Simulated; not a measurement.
**Selenium (P3_121, 3 atoms a cell): spin-orbit coupling beyond the local functionals**

It takes space group P3_121 (No. 152, trigonal). The conventional cell has a = 4.366 Å, b = 4.366 Å, c = 4.954 Å, α = 90.00°, β = 90.00°, γ = 120.00°. Nearest to Se lie 2 Se at 2.37 Å.

```
method              : DFT, HSE06 with spin-orbit coupling, plane waves, PAW; PAW set soft_1 (and 1 further level or step)
program             : unnamed code
settings of one run : cutoff 420 eV, 6×6×2 k-mesh, PAW set soft 1
cost                : 2 runs, 1.8 min in all on 1 × NVIDIA H100 80GB HBM3 (shared by 6 runs) with 3 threads of AMD EPYC 7R13 (Zen 3), shared host (the runs of this entry)
notes               : The cell and positions come from the Crystallography Open Database and are kept as given unless a step says otherwise. The lattice is static and excitons are left out.
HSE06               : 1.79 eV
HSE06+SOC           : 1.77 eV
```

Spin-orbit coupling changes the gap by −0.02 eV and the least direct gap by −0.09 eV. Against experiment, by HSE06+SOC: the gap of 1.77 eV lies +0.09 eV from the measured 1.68 eV (electronic, 78 K, 2023); the gap of 1.77 eV lies −0.18 eV from the measured 1.95 ± 0.04 eV (optical, 2017). An exciton line or allowed optical edge lies below the quasiparticle gap by the binding energy; a forbidden edge can push the onset above it.

[Paths, hosts, dates, memory and timing lines, banners, echoed tables and standing remarks are left out of the program output.]

[Logs are printed without paths, hosts, clocks, repeated set-up lines and the standing remarks that a program may print on its own settings, such as how far it seeks lower states.]

[Runs of the session that timed out or met a known fault of the program may be left out.]

[Cells called generated may have been cut or substituted from an entry of the Crystallography Open Database or the Materials Project.]

[Hosts, paths, dates, database ids (printed as entryN), source tags and the programs' standing remarks are cut or masked in the printed files.]
